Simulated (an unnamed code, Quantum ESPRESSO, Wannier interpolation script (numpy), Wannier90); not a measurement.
# Do two codes agree on the Hall response of ZrAu2?, part 2 of 2

The same cell of ZrAu2 goes through two programs. Which numbers are robust?

unnamed code, and Quantum ESPRESSO with Wannier90; PBEsol, plane waves, spinors with spin–orbit coupling; Wannier interpolation.

So far. Step 4 (Interpolation on dense meshes): On the meshes from coarse to fine the spin Hall component z:xy at 300 K reads 97, 84 and 87 (hbar/e) S/cm. The last step changes it by about 3 %. Step 5 (SCF on spinors, Quantum ESPRESSO): The run, held to time reversal, converged; its Fermi energy lies at 18.92 eV on this program's zero.

## Step 8: Wannier90

Level of this step: PBEsol plane-wave DFT on spinors with spin-orbit coupling, PseudoDojo norm-conserving fully relativistic potentials; Wannier functions (Wannier90).

The subspace is chosen for smoothness across the zone with the frozen states kept; with no localisation steps the functions are the projections of the trial orbitals on that subspace.

w.win reads:

```
num_wann = 54
num_bands = 110
exclude_bands = 1-24
dis_win_max = 55.0
dis_froz_max = 21.92
dis_num_iter = 100
dis_conv_tol = 1e-7
dis_mix_ratio = 0.8
num_iter = 0
conv_tol = 1e-6
conv_window = 4
num_print_cycles = 50
guiding_centres = true
spinors = true
spn_formatted = true
write_u_matrices = true
begin projections
f=0.000000,0.000000,0.000000:s;p;d
f=0.668318,0.668318,0.000000:s;p;d
f=0.331682,0.331682,0.000000:s;p;d
end projections
begin unit_cell_cart
ang
 -1.78522135 1.78522135 4.41547012
 1.78522135 -1.78522135 4.41547012
 1.78522135 1.78522135 -4.41547012
end unit_cell_cart
begin atoms_frac
Zr 0.00000000 0.00000000 0.00000000
Au 0.66831812 0.66831812 0.00000000
Au 0.33168188 0.33168188 0.00000000
end atoms_frac
mp_grid = 5 5 5
begin kpoints
 0.0000000000 0.0000000000 0.0000000000
 0.0000000000 0.0000000000 0.2000000000
 0.0000000000 0.0000000000 0.4000000000
 ... (the rest of the uniform mesh)
end kpoints
```

Command:

```
$ OMP_NUM_THREADS=1 mpirun -n 4 wannier90.x w > wannier90.out
```

Output:

```text
[excerpt: banners, tables of k-points and intermediate centres left out]
                                    SYSTEM
                                    ------
                              Lattice Vectors (Ang)
                    a_1    -1.785221   1.785221   4.415470
                    a_2     1.785221  -1.785221   4.415470
                    a_3     1.785221   1.785221  -4.415470
                   Unit Cell Volume:      56.28868  (Ang^3)
                        Reciprocal-Space Vectors (Ang^-1)
                    b_1     0.000000   1.759778   0.711497
[...]
 All done: wannier90 exiting
```

Wannier90's subspace iteration was stopped at its cap, which is common practice; the check of the interpolation is the first test of the model.

Numbers from this step:

| Item | Value |
| --- | --- |
| gauge-invariant spread | 49.21 Å² |
| diagonal spread | 0.001758 Å² |
| off-diagonal spread | 36.31 Å² |
| total spread | 85.52 Å² |

Interpolated by postw90 (geninterp) along a path through the zone, the model misses the run's bands near the Fermi energy by 15 meV r.m.s. (76 meV at most).

## Step 9: Berry-phase sums

The same sums are made on Wannier90's model.

A script takes Wannier90's subspace and gauge as they are, with no iterations of its own, and reads the exact spin matrices. Pairs of states closer than 0.02 eV are damped in the spin and orbital sums (the key broadening serves the optics alone). Meshes are rounded to multiples of the Wannier mesh, and the results are averaged over the point group, which imposes its zeros and equalities. 

berry.in reads:

```
seed = w
model = wannier90
reduce_mesh = true
fermi_energy = 18.92236
temperature = 300
threads = 4
electrons = 26
meshes = 15 15 15  35 35 35  50 50 50
outer_window = 9.44 55.0
frozen_window = 9.44 21.92
broadening = 0.05
```

Command:

```
$ python berry.py berry.in
```

Output:

```text
Wannier interpolation of Berry-phase quantities

 bands 110, functions 54, k-points 125 (5 5 5), neighbours 10
 states in the outer window: 100 to 108; frozen: 32 to 36
 subspace: Omega_I = 49.2099 A^2 [...]; least singular value of the projections 6.79e-02; [...]; share on the trial orbitals 0.9770
 total spread 85.5245 A^2
   n      centre (A)                     spread (A^2)
   1    0.0000    0.0000    0.0000     2.7419
   2    0.0000    0.0000    0.0000     2.7419
   3    0.0000    0.0000    0.0000     3.3445
   4    0.0000    0.0000    0.0000     3.3445
   5    0.0000    0.0000    0.0000     2.7871
   6    0.0000    0.0000    0.0000     2.7871
[...]
sums are averaged over 32 operations of the point group (16 with time reversal)
 Fermi level of the model for 26 electrons at 300 K: 18.9151 eV (-7 meV from the typed one)
 model ready after 24 s

 anomalous Hall conductivity at the Fermi level (S/cm)
   mesh            T = 0: yz          zx          xy    |  T: yz          zx          xy       seconds   points summed
   15   15   15          0.0         0.0         0.0  |         0.0         0.0         0.0      11.8      3375
   35   35   35          0.0         0.0         0.0  |         0.0         0.0         0.0      14.6      5000
   50   50   50          0.0         0.0         0.0  |         0.0         0.0         0.0      30.0     12750
 mesh 15 15 15: spin Hall z:xy x:yz y:zx      99.9      11.0      33.6; orbital     680.8    4051.2    2670.3; Nernst   0.000   0.000   0.000
 mesh 35 35 35: spin Hall z:xy x:yz y:zx      88.2      63.8      84.2; orbital     687.5    4052.6    2659.4; Nernst   0.000   0.000   0.000
 mesh 50 50 50: spin Hall z:xy x:yz y:zx      90.5      53.1      74.8; orbital     690.3    4048.2    2661.4; Nernst   0.000   0.000   0.000
 largest part removed by the averaging on the shifted mesh 15 15 15 (noise of model and mesh): ahc 0, shc 24, ohc 11

 at the Fermi level, T = 300 K: states below 26.000, density of states 1.830 /eV a cell
[...]
plasma energies xx yy zz (eV):    2.575    2.575    2.117
[...]
spin Hall conductivity ((hbar/e) S/cm); rows current, columns field
   x         0.0        0.0        0.0
             0.0        0.0       53.1
             0.0      -74.8        0.0
   y         0.0        0.0      -53.1
             0.0        0.0        0.0
            74.8        0.0        0.0
   z         0.0       90.5        0.0
           -90.5        0.0        0.0
             0.0        0.0        0.0
 orbital (atom-centred) Hall conductivity ((hbar/e) S/cm); rows current, columns field
   x         0.0        0.0        0.0
             0.0        0.0     4048.2
             0.0    -2661.4        0.0
   y         0.0        0.0    -4048.2
             0.0        0.0        0.0
          2661.4        0.0        0.0
   z         0.0      690.3        0.0
          -690.3        0.0        0.0
             0.0        0.0        0.0
[...]
done after 80 s
```

It took 81 s on 4 threads; peak memory 1.1 GiB.

The model follows the run's bands within 1.5 eV of the Fermi energy to 15 meV r.m.s. and 76 meV at worst, inside the 50 and 400 meV that were set as limits.

On the meshes from coarse to fine the spin Hall component z:xy at 300 K reads 100, 88 and 90 (hbar/e) S/cm. The last step changes it by about 3 %.

## Step 10: Side by side

Potentials: PAW in the unnamed code, norm-conserving in Quantum ESPRESSO. Cutoffs 420 and 884.4 eV, self-consistent meshes 8×8×8 and 8×8×8, smearing 0.05 and 0.05 eV.

```tsv
quantity	unnamed code	Quantum ESPRESSO
spin Hall conductivity ((hbar/e) S/cm)	87	90
miss along the path near the Fermi energy, r.m.s. (eV)	0.009331	0.0152
```

The runs together, line z:xy. Table of spin Hall conductivity, z:xy by shift of the Fermi energy, zero at the neutral filling; values in (hbar/e) S/cm:

```tsv
shift of the Fermi energy (eV)	unnamed code	Quantum ESPRESSO
-1.50	124	118
-1.35	103	98.1
-1.20	98.5	94.3
-1.05	92.2	87.4
-0.95	87.4	82.4
-0.80	82.4	77.2
-0.65	81.2	75.9
-0.50	82.2	77.1
-0.35	122	116
-0.20	203	205
-0.05	42.5	42
0.00	87	90.5
0.05	137	143
0.20	180	181
0.35	193	193
0.50	155	156
0.65	146	146
0.80	262	266
0.95	429	447
1.05	1043	1069
1.20	1374	1364
1.35	758	753
1.50	29.4	7
```

## Step 11: What came out

| Property | Result |
| --- | --- |
| spin Hall conductivity, the unnamed code | 87 (hbar/e) S/cm |
| spin Hall conductivity, Quantum ESPRESSO | 90 (hbar/e) S/cm |

What this shows: The spin Hall conductivities, 87 and 90, differ by 3.3 % of the larger. In doubt for the unnamed code: the spin Hall value (not converged in the mesh). In doubt for Quantum ESPRESSO: the spin Hall value (not converged in the mesh). Over the scan the two curves (z:xy) lie furthest apart at a shift of 1.00 eV (705 against 734), which is 2.0 % of the larger curve's peak. Both models are summed by one script on like meshes, so this tests the states and the Wannier functions, not the sum. The spin operators differ too: projected for the unnamed code, exact for Quantum ESPRESSO. The orbital Hall values in the logs, 622 and 690, use the same shells but different trial orbitals. Only the intrinsic part is computed; wherever there are carriers, scattering adds side-jump and skew parts of either sign. The cell comes from a database of computed structures and need not be a phase that has been made.

[Logs and program files are shortened in this print: banners, set-up blocks, solver, clock and traceback lines can be left out without a mark of their own.]

[Logs are printed without paths, hosts, clocks, repeated set-up lines and the standing remarks that a program may print on its own settings, such as how far it seeks lower states.]

[Hosts, paths, dates, database ids (printed as entryN), source tags and the programs' standing remarks are cut or masked in the printed files.]

[Where a cell is said to come from a database of computed structures, the database is the Materials Project.]

[Lattice constants of own cells that a recipe calls measured were typed without a cited source.]

[This study's Quantum ESPRESSO runs used version 7.5.]
